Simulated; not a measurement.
# O_C (0) in a 108-atom cell of SiC (P6_3mc)

Aim: the structure, spin and electronic states of O_C in SiC (P6_3mc) with charge 0. The model is a cell of 108 host atoms with 1 C taken out and 1 O put in.

Calculated with an electronic-structure code; plane-wave PAW DFT, r2SCAN; relaxation and single points of a defect supercell.

## 1. The structure

The cell holds 108 atoms: 54 Si, 53 C and 1 O. Its edges and angles: a = 9.236 Å, b = 9.236 Å, c = 15.108 Å, α = 90.0°, β = 90.0°, γ = 120.0°. It derives from SiC (space group P6_3mc). Nearest the centre at fractional (0.556, 0.444, 0.542): O59 at 0.00 Å, Si89 at 1.89 Å, Si53 at 1.89 Å, Si101 at 1.89 Å, Si51 at 1.89 Å, C23 at 3.08 Å, C47 at 3.08 Å, C11 at 3.08 Å.

Known beforehand: the electronic dielectric constant, (7.09, 7.09, 7.35), and the static one, (10.43, 10.43, 10.95), computed on the host (DFPT, PBEsol, on the r2SCAN cell), and a cell off the functional's own equilibrium shifts the ionic part.

The cell's shortest repeat is 9.2 Å.

## 2. Geometry, r2SCAN

Random displacements of about 0.05 Å break the site symmetry at the start, so that the relaxation can reach a distorted minimum if there is one. Forces are taken at one point at (¼, ¼, ¼).

Contents of q0.relax/input.yaml:

```yaml
crystal:
  lattice:
    - [3.07866498, 0.0, 0.0]
    - [-1.53933249, 2.66620208, 0.0]
    - [0.0, 0.0, 15.1078644]
  atoms:
    - { symbol: Si, position: [0.33333333, 0.66666667, 0.8329854] }
    - { symbol: Si, position: [0.66666667, 0.33333333, 0.3329854] }
    - { symbol: Si, position: [0.66666667, 0.33333333, 0.66650102] }
    - { symbol: Si, position: [0.33333333, 0.66666667, 0.16650102] }
    - { symbol: Si, position: [0.0, 0.0, 0.49972248] }
    - { symbol: Si, position: [0.0, 0.0, 0.99972248] }
    - { symbol: C, position: [0.0, 0.0, 0.87436694] }
    - { symbol: C, position: [0.0, 0.0, 0.37436694] }
    - { symbol: C, position: [0.33333333, 0.66666667, 0.70799668] }
    - { symbol: C, position: [0.66666667, 0.33333333, 0.20799668] }
    - { symbol: C, position: [0.66666667, 0.33333333, 0.54152848] }
    - { symbol: C, position: [0.33333333, 0.66666667, 0.04152848] }
  supercell: [3, 3, 1]
  defects: [{ substitution: { at: 58, symbol: O } }]
basis:
  ecutwfc: 500
  xc_grid: 2
hamiltonian:
  xc: r2scan
  pseudopotentials: { kind: paw, paw: { folder: soft_1 } }
kpoints:
  mp_grid: { grid: [1, 1, 1], shift: [0.25, 0.25, 0.25] }
scf:
  occupations: { method: fixed }
  max_iter: 80
output:
  forces: true
  charged_corrections:
    epsilon: [7.09, 7.09, 7.35]
    static_epsilon: [10.43, 10.43, 10.95]
relax:
  f_tol: 0.02
  max_steps: 80
  random_displacement: { amplitude: 0.05, seed: 8009 }
checkpoint:
  write: "../q0.relax.run"
  compress: false
  write_wavefunctions: true
  write_every: 100000
```

Run with:

```
$ dft run input.yaml --threads 4 --pin off --max-ram 15073MiB --backend cpu --events-out ev --progress --plain --runs-dir out
```

Numbers of over 12 decimals in the logs are rounded to 6 here.

Log:

```text
[... repeated set-up lines and file paths are left out, and long positions are rounded to six places ...]
Engine: dft, x86_64-unknown-linux-gnu
Pseudopotentials: kind: paw
Pseudopotential: Si, paw, valence charge 4, recommended cutoff 500 eV (meta_gga), soft_1/Si.paw
Pseudopotential: C, paw, valence charge 4, recommended cutoff 500 eV (meta_gga), soft_1/C.paw
Pseudopotential: O, paw, valence charge 6, recommended cutoff 500 eV (meta_gga), soft_1/O.paw
Functional definition: r2SCAN
  parameter k0 = 0.174
  parameter k1 = 0.065
  parameter a1 = 4.9479
  exchange = r2scan_x(k0 = k0, k1 = k1, a1 = a1)
  correlation = r2scan_c
Crystal: 108 atoms, lattice volume = 1116.095 Å³
Basis set: ecut = 500 eV, 28399 PW (Γ), exchange–correlation on 144×144×240 points (8 copies of the dense FFT grid, shifted against one another)
Bands: 325, of which v1, the nominal top of the filled ones, is band 217 counted from 1 (216 counted from 0)
Symmetry: 1 space group operations
k-points: 1
Non-local potential: Si, projectors of the file, l = 0: 2, l = 1: 2, l = 2: 1
Non-local potential: C, projectors of the file, l = 0: 2, l = 1: 2, l = 2: 1
Non-local potential: O, projectors of the file, l = 0: 2, l = 1: 2, l = 2: 1
PAW form: soft (Blöchl's): semilocal exchange-correlation on the pseudo side does not see the compensation charge
PAW frozen core: Si, regenerated for the run's functional (the file was generated under x = pbe(κ = 0.804, μ = 0.219515), c = pbe(β = 0.066725))
PAW frozen core: C, regenerated for the run's functional (the file was generated under x = pbe(κ = 0.804, μ = 0.219515), c = pbe(β = 0.066725))
PAW frozen core: O, regenerated for the run's functional (the file was generated under x = pbe(κ = 0.804, μ = 0.219515), c = pbe(β = 0.066725))
PAW one-centre angular grid: Si, 302 points (default); XC on 160 Gauss nodes
PAW one-centre angular grid: C, 302 points (default); XC on 219 of its mesh's 2255 points in the sphere
PAW one-centre angular grid: O, 302 points (default); XC on 160 Gauss nodes
Initial density: superposition of atomic densities (chi_scale 0.1, normalization cell, long waves kept (reshape's long-wave potential 0.56 eV rms))
Initial wavefunctions: pseudopotential atomic-orbital guess
Functional: x = r2scan, c = r2scan; τ floored in thin density (d = 2e-4 eV/Å³)
SCF iter   1: F=—  HF=-48514.851685 eV  |F-HF|=—  |Δ(HF+E_count)|=         —  Δρ=1.36e-1  dr2=2.95e2  dr2_τ=2.79e1  ethr=3.10e-3  ⟨swp⟩=5.0  Hψ=1111  notcnv=0  defer=104
preconditioner: auto → Resta (q_TF=auto, 2.331 Å⁻¹)  ε∞=3.9  [insulator: Δε(μ)=0.039 eV  Ē_g=13.663 eV  n_scr=244 (ndim 8)  ℏωp=23.2 eV  f_vac=0.000  ε∞_Penn≈3.9]
SCF iter   2: F=—  HF=-48445.289942 eV  |F-HF|=—  |Δ(HF+E_count)|=    6.96e1  Δρ=5.18e-2  dr2=2.92e1  dr2_τ=3.48e0  ethr=3.10e-3  ⟨swp⟩=5.0  Hψ=890  notcnv=0  defer=104
SCF iter   3: F=—  HF=-48445.514814 eV  |F-HF|=—  |Δ(HF+E_count)|=   2.25e-1  Δρ=2.24e-2  dr2=4.28e0  dr2_τ=2.74e-1  ethr=3.10e-3  ⟨swp⟩=3.0  Hψ=558  notcnv=0  defer=104
SCF iter   4: F=—  HF=-48445.973199 eV  |F-HF|=—  |Δ(HF+E_count)|=   4.58e-1  Δρ=8.97e-3  dr2=6.91e-1  dr2_τ=6.62e-2  ethr=9.86e-4  ⟨swp⟩=4.0  Hψ=609  notcnv=0  defer=106
SCF iter   5: F=—  HF=-48446.014806 eV  |F-HF|=—  |Δ(HF+E_count)|=   4.16e-2  Δρ=1.99e-3  dr2=5.52e-2  dr2_τ=4.36e-3  ethr=1.59e-4  ⟨swp⟩=3.0  Hψ=557  notcnv=0  defer=106
SCF iter   6: F=—  HF=-48446.011318 eV  |F-HF|=—  |Δ(HF+E_count)|=   3.49e-3  Δρ=6.20e-4  dr2=3.47e-3  dr2_τ=1.51e-4  ethr=1.27e-5  ⟨swp⟩=4.0  Hψ=445  notcnv=0  defer=106
SCF iter   7: F=—  HF=-48446.012232 eV  |F-HF|=—  |Δ(HF+E_count)|=   9.14e-4  Δρ=1.73e-4  dr2=5.19e-4  dr2_τ=1.68e-5  ethr=8.01e-7  ⟨swp⟩=2.0  Hψ=490  notcnv=0  defer=106
SCF iter   8: F=—  HF=-48446.012304 eV  |F-HF|=—  |Δ(HF+E_count)|=   7.25e-5  Δρ=4.22e-5  dr2=2.70e-5  dr2_τ=1.14e-6  ethr=1.20e-7  ⟨swp⟩=3.0  Hψ=385  notcnv=0  defer=106
SCF iter   9: F=-48446.012307 eV  HF=-48446.012308 eV  |F-HF|=1.14e-6  |Δ(HF+E_count)|=   3.73e-6  Δρ=1.03e-5  dr2=2.06e-6  dr2_τ=1.55e-7  ethr=2.30e-9  ⟨swp⟩=6.0  Hψ=969  notcnv=0
SCF 1 converged in 9 iterations: F = -48446.012307 eV  dr2 = 2.06e-6
  greatest PAW one-centre occupation: 0.894 electrons in one spin orbital (limit 2), on the O atom at site 58 (counted from 0), in its partial waves of l = 0
relax step   1: F+E_penalty+E_count = -48446.01230666 eV  Δ(F+E_penalty+E_count) = +0.000e0 eV  max|allowed force component| = 2.995e0 eV/Å  Δτ_max = 0.0000 Å  (9 SCF iters, dr2 threshold 1.00e-5 eV, accepted)
[... the SCF cycles and remarks between the steps are left out from here to the last step ...]
relax step   2: F+E_penalty+E_count = -48448.96723630 eV  Δ(F+E_penalty+E_count) = -2.955e0 eV  max|allowed force component| = 1.408e0 eV/Å  Δτ_max = 0.0892 Å  (6 SCF iters, dr2 threshold 1.00e-4 eV, accepted)
relax step   3: F+E_penalty+E_count = -48449.98547296 eV  Δ(F+E_penalty+E_count) = -1.018e0 eV  max|allowed force component| = 4.653e-1 eV/Å  Δτ_max = 0.2000 Å  (6 SCF iters, dr2 threshold 1.00e-4 eV, accepted)
relax step   4: F+E_penalty+E_count = -48450.04501457 eV  Δ(F+E_penalty+E_count) = -5.954e-2 eV  max|allowed force component| = 1.587e-1 eV/Å  Δτ_max = 0.0590 Å  (5 SCF iters, dr2 threshold 2.37e-5 eV, accepted)
relax step   5: F+E_penalty+E_count = -48450.05406452 eV  Δ(F+E_penalty+E_count) = -9.050e-3 eV  max|allowed force component| = 1.010e-1 eV/Å  Δτ_max = 0.0148 Å  (5 SCF iters, dr2 threshold 2.75e-6 eV, accepted)
relax step   6: F+E_penalty+E_count = -48450.05663512 eV  Δ(F+E_penalty+E_count) = -2.571e-3 eV  max|allowed force component| = 8.278e-2 eV/Å  Δτ_max = 0.0136 Å  (5 SCF iters, dr2 threshold 1.19e-6 eV, accepted)
relax step   7: F+E_penalty+E_count = -48450.06213970 eV  Δ(F+E_penalty+E_count) = -5.505e-3 eV  max|allowed force component| = 2.147e-1 eV/Å  Δτ_max = 0.0840 Å  (6 SCF iters, dr2 threshold 2.78e-6 eV, accepted)
relax step   8: F+E_penalty+E_count = -48450.06034432 eV  Δ(F+E_penalty+E_count) = +1.795e-3 eV  max|allowed force component| = 3.496e-1 eV/Å  Δτ_max = 0.0886 Å  (5 SCF iters, dr2 threshold 3.10e-5 eV, rejected (line search))
relax step   9: F+E_penalty+E_count = -48450.07606848 eV  Δ(F+E_penalty+E_count) = -1.393e-2 eV  max|allowed force component| = 7.736e-2 eV/Å  Δτ_max = 0.0442 Å  (7 SCF iters, accepted)
relax step  10: F+E_penalty+E_count = -48450.07500743 eV  Δ(F+E_penalty+E_count) = +1.061e-3 eV  max|allowed force component| = 1.299e-1 eV/Å  Δτ_max = 0.0530 Å  (6 SCF iters, dr2 threshold 7.77e-7 eV, rejected (line search))
relax step  11: F+E_penalty+E_count = -48450.07698868 eV  Δ(F+E_penalty+E_count) = -9.202e-4 eV  max|allowed force component| = 4.682e-2 eV/Å  Δτ_max = 0.0265 Å  (7 SCF iters, accepted)
SCF iter   1: F=—  HF=-48450.078266 eV  |F-HF|=—  |Δ(HF+E_count)|=         —  Δρ=4.30e-4  dr2=2.31e-3  dr2_τ=2.90e-3  ethr=1.08e-5  ⟨swp⟩=5.0  Hψ=620  notcnv=0  defer=106
SCF iter   2: F=—  HF=-48450.078378 eV  |F-HF|=—  |Δ(HF+E_count)|=   1.12e-4  Δρ=2.22e-4  dr2=4.83e-4  dr2_τ=1.05e-5  ethr=5.33e-7  ⟨swp⟩=2.0  Hψ=550  notcnv=0  defer=106
SCF iter   3: F=—  HF=-48450.078304 eV  |F-HF|=—  |Δ(HF+E_count)|=   7.40e-5  Δρ=9.69e-5  dr2=1.08e-4  dr2_τ=6.23e-6  ethr=1.11e-7  ⟨swp⟩=2.0  Hψ=441  notcnv=0  defer=106
SCF iter   4: F=—  HF=-48450.078318 eV  |F-HF|=—  |Δ(HF+E_count)|=   1.42e-5  Δρ=2.20e-5  dr2=3.81e-6  dr2_τ=3.65e-7  ethr=2.49e-8  ⟨swp⟩=2.0  Hψ=441  notcnv=0  defer=102
SCF iter   5: F=—  HF=-48450.077866 eV  |F-HF|=—  |Δ(HF+E_count)|=   4.52e-4  Δρ=9.17e-6  dr2=6.84e-7  dr2_τ=6.23e-8  ethr=8.79e-10  ⟨swp⟩=2.0  Hψ=441  notcnv=0  defer=101
SCF iter   6: F=-48450.077866 eV  HF=-48450.077866 eV  |F-HF|=7.29e-9  |Δ(HF+E_count)|=   1.38e-7  Δρ=2.15e-6  dr2=4.80e-8  dr2_τ=4.84e-9  ethr=2.30e-11  ⟨swp⟩=4.0  Hψ=1193  notcnv=0
SCF 12 converged in 6 iterations: F = -48450.077866 eV  dr2 = 4.80e-8
relax step  12: F+E_penalty+E_count = -48450.07786573 eV  Δ(F+E_penalty+E_count) = -8.771e-4 eV  max|allowed force component| = 1.701e-2 eV/Å  Δτ_max = 0.0061 Å  (6 SCF iters, accepted)
NSCF: frozen V_eff on 1 k-points
the band table was solved once a step of the walk had ended and its energy, with any forces and stress, was formed, with the checks that follow a solve (1747 applications of the Hamiltonian). They found nothing against the state; [...]
iter 1 solved again at ethr=1.11e-11 eV; its pass at ethr=3.10e-3 eV (dr2=4.83e-8 eV) is discarded
SCF iter   1: F=—  HF=-48450.077866 eV  |F-HF|=—  |Δ(HF+E_count)|=         —  Δρ=2.16e-6  dr2=4.82e-8  dr2_τ=4.86e-9  ethr=1.11e-11  ⟨swp⟩=1.0  Hψ=903  notcnv=0
SCF iter   2: F=-48450.077866 eV  HF=-48450.077866 eV  |F-HF|=6.72e-9  |Δ(HF+E_count)|=   4.97e-9  Δρ=9.94e-7  dr2=9.45e-9  dr2_τ=6.58e-10  ethr=1.11e-11  ⟨swp⟩=4.0  Hψ=926  notcnv=0
SCF 13 converged in 2 iterations: F = -48450.077866 eV  dr2 = 9.45e-9
NSCF: frozen V_eff on 1 k-points
the band table was solved once a step of the walk had ended and its energy, with any forces and stress, was formed, with the checks that follow a solve (1048 applications of the Hamiltonian). They found nothing against the state; [...]
SCF converged after 2 iterations
Free energy (F): -48450.077866 eV
Harris-Foulkes:  -48450.077866 eV  (|F-HF|=6.72e-9)
Internal energy: -48450.077866 eV  (E = F + TS)
E sigma→0 (E₀):  -48450.077866 eV
Fermi energy:    11.614832 eV
--- Per-component energies (eV) ---
  E_band       = 1343.828349
  E_kinetic    = 7293.884353
  E_local      = -5449.969877  (includes V_loc(G=0)·N_el)
  E_nonlocal   = 2406.882094
  E_hartree    = 1867.947606
  E_xc         = -5502.106813
  E_vxc        = -6401.287648  (∫ρ·V_xc dr)
  E_paw        = -33537.106397  (= ΣΔE_a)
  E_vpaw       = -541.404455  (= ΣTr[D̂ρ^β])
  E_aug_tail   = 0.001063  (compensation charges beyond the density's cutoff)
  E_vtau       = 299.827959  (kinetic-family band-sum trace: ∫τ·v_τ [+ j·A + Jᵃ·Aᵃ] dr)
  E_ewald      = -15524.137549
  E_core_change = -5.472344  (= ΣΔE_core)
  E_smearing   = -0.000000  (= −TS)
  E_closure    = -0.000000  (closes the sum)
  Σ components = -48450.077866   (vs F -48450.077866, Δ=0.00e0)
--- Forces (eV/Å), atoms counted from 1 ---
  atom   1  Si     0.00208782     0.00028155    -0.00085103
  atom   2  Si    -0.00192026     0.00184585    -0.00237270
  [... 8 atoms left out ...]
  atom  11  C      0.00265497     0.00017935     0.00038351
  [... 11 atoms left out ...]
  atom  23  C     -0.00839725    -0.00002252    -0.00366521
  [... 23 atoms left out ...]
  atom  47  C     -0.00304305     0.00251287    -0.00203961
  [... 3 atoms left out ...]
  atom  51  Si    -0.00897874     0.00278587     0.01646030
  [... 1 atom left out ...]
  atom  53  Si    -0.00751887     0.00831251     0.00919630
  [... 5 atoms left out ...]
  atom  59  O      0.00676210    -0.00063054    -0.01574910
  [... 11 atoms left out ...]
  atom  71  C     -0.00608886     0.00502084    -0.00292526
  [... 17 atoms left out ...]
  atom  89  Si     0.00290109    -0.00610470     0.00531732
  [... 11 atoms left out ...]
  atom 101  Si    -0.01105092     0.00418578     0.00403928
  [... 5 atoms left out ...]
  atom 107  C     -0.00403427    -0.00364454    -0.00078542
  [... 1 atom left out ...]
  max |Σ_I F_I| component: 6.04e-2 eV/Å
--- Band table (eV) ---
  k-point 0: bands = ["-12.4734", "-6.4078", "-6.1446", "-5.9621", [... 317 left out ...] "18.0819", "18.1081", "18.1236", "18.1521"]
--- Relaxed structure (12 steps of the walk, 10 accepted, 0 SCFs on fresh bases) ---
  F+E_penalty+E_count = -48450.07786573 eV   max|allowed force component| = 1.701e-2 eV/Å
  atoms:
    - { symbol: Si, position: [0.110919, 0.221496, 0.832705] }
    - { symbol: Si, position: [0.221861, 0.110923, 0.333013] }
    [... 8 atoms left out ...]
    - { symbol: C, position: [0.223908, 0.113319, 0.541484] }
    [... 11 atoms left out ...]
    - { symbol: C, position: [0.221471, 0.444926, 0.542207] }
    [... 23 atoms left out ...]
    - { symbol: C, position: [0.552887, 0.105311, 0.541625] }
    [... 3 atoms left out ...]
    - { symbol: Si, position: [0.553805, 0.445635, 0.671779] }
    [... 1 atom left out ...]
    - { symbol: Si, position: [0.324082, 0.332737, 0.499089] }
    [... 5 atoms left out ...]
    - { symbol: O, position: [0.535424, 0.463550, 0.547175] }
    [... 11 atoms left out ...]
    - { symbol: C, position: [0.554619, 0.777949, 0.542204] }
    [... 17 atoms left out ...]
    - { symbol: Si, position: [0.682648, 0.316906, 0.494843] }
    [... 11 atoms left out ...]
    - { symbol: Si, position: [0.666742, 0.675201, 0.499050] }
    [... 5 atoms left out ...]
    - { symbol: C, position: [0.886127, 0.775568, 0.541567] }
    [... 1 atom left out ...]
```

It took 2.6 min on 4 threads of Intel Xeon Platinum 8488C (Sapphire Rapids), shared host; peak memory 3.1 GiB.

Step by step:

```csv
step,energy less that of the first step (eV),largest force component (eV/Å)
1,0.0000,2.9948
2,-2.9549,1.4077
3,-3.9732,0.4653
4,-4.0327,0.1587
5,-4.0418,0.1010
6,-4.0443,0.0828
7,-4.0498,0.2147
8,-4.0480,0.3496
9,-4.0638,0.0774
10,-4.0627,0.1299
11,-4.0647,0.0468
12,-4.0656,0.0170
```

Relaxation steps 8, 10 were tried and not accepted.

The atoms that moved most (Å, from the sites as typed, ahead of the random displacement, the mean shift of all atoms taken out):

```
 atom      dx      dy      dz  length
  O59  -0.271   0.154   0.087   0.324
 Si89   0.226  -0.130  -0.072   0.271
 Si51  -0.019   0.011   0.082   0.085
 Si53  -0.080  -0.003  -0.007   0.080
Si101  -0.036   0.070  -0.008   0.079
  C47   0.005  -0.045   0.004   0.046
  C95   0.040   0.018   0.004   0.044
  C56   0.008   0.012   0.023   0.028
```

The largest force component ends at 0.0170 eV/Å, within the tolerance of 0.02 eV/Å. The energy fell by 4.07 eV, counted from the randomly displaced start.

Neighbours of O59 at the end:

```
 atom  distance (Å)
 Si53         1.855
Si101         1.857
 Si51         1.905
 Si89         2.480
  C23         2.819
  C71         2.820
  C57         2.847
  C56         3.059
 C104         3.061
  C11         3.073
 C107         3.077
  C45         3.091
  C93         3.095
```

(Continued in part 2 of 2.)

[Logs are printed without paths, hosts, clocks, repeated set-up lines and the standing remarks that a program may print on its own settings, such as how far it seeks lower states.]

[Hosts, paths, dates, database ids (printed as entryN), source tags and the programs' standing remarks are cut or masked in the printed files.]

[A defect's name tells the site on which it was built; relaxed atoms can leave that site.]

[For some hosts the program warned that the k-mesh of the response run may be too coarse for force constants and the static dielectric constant; such warnings are not shown here.]
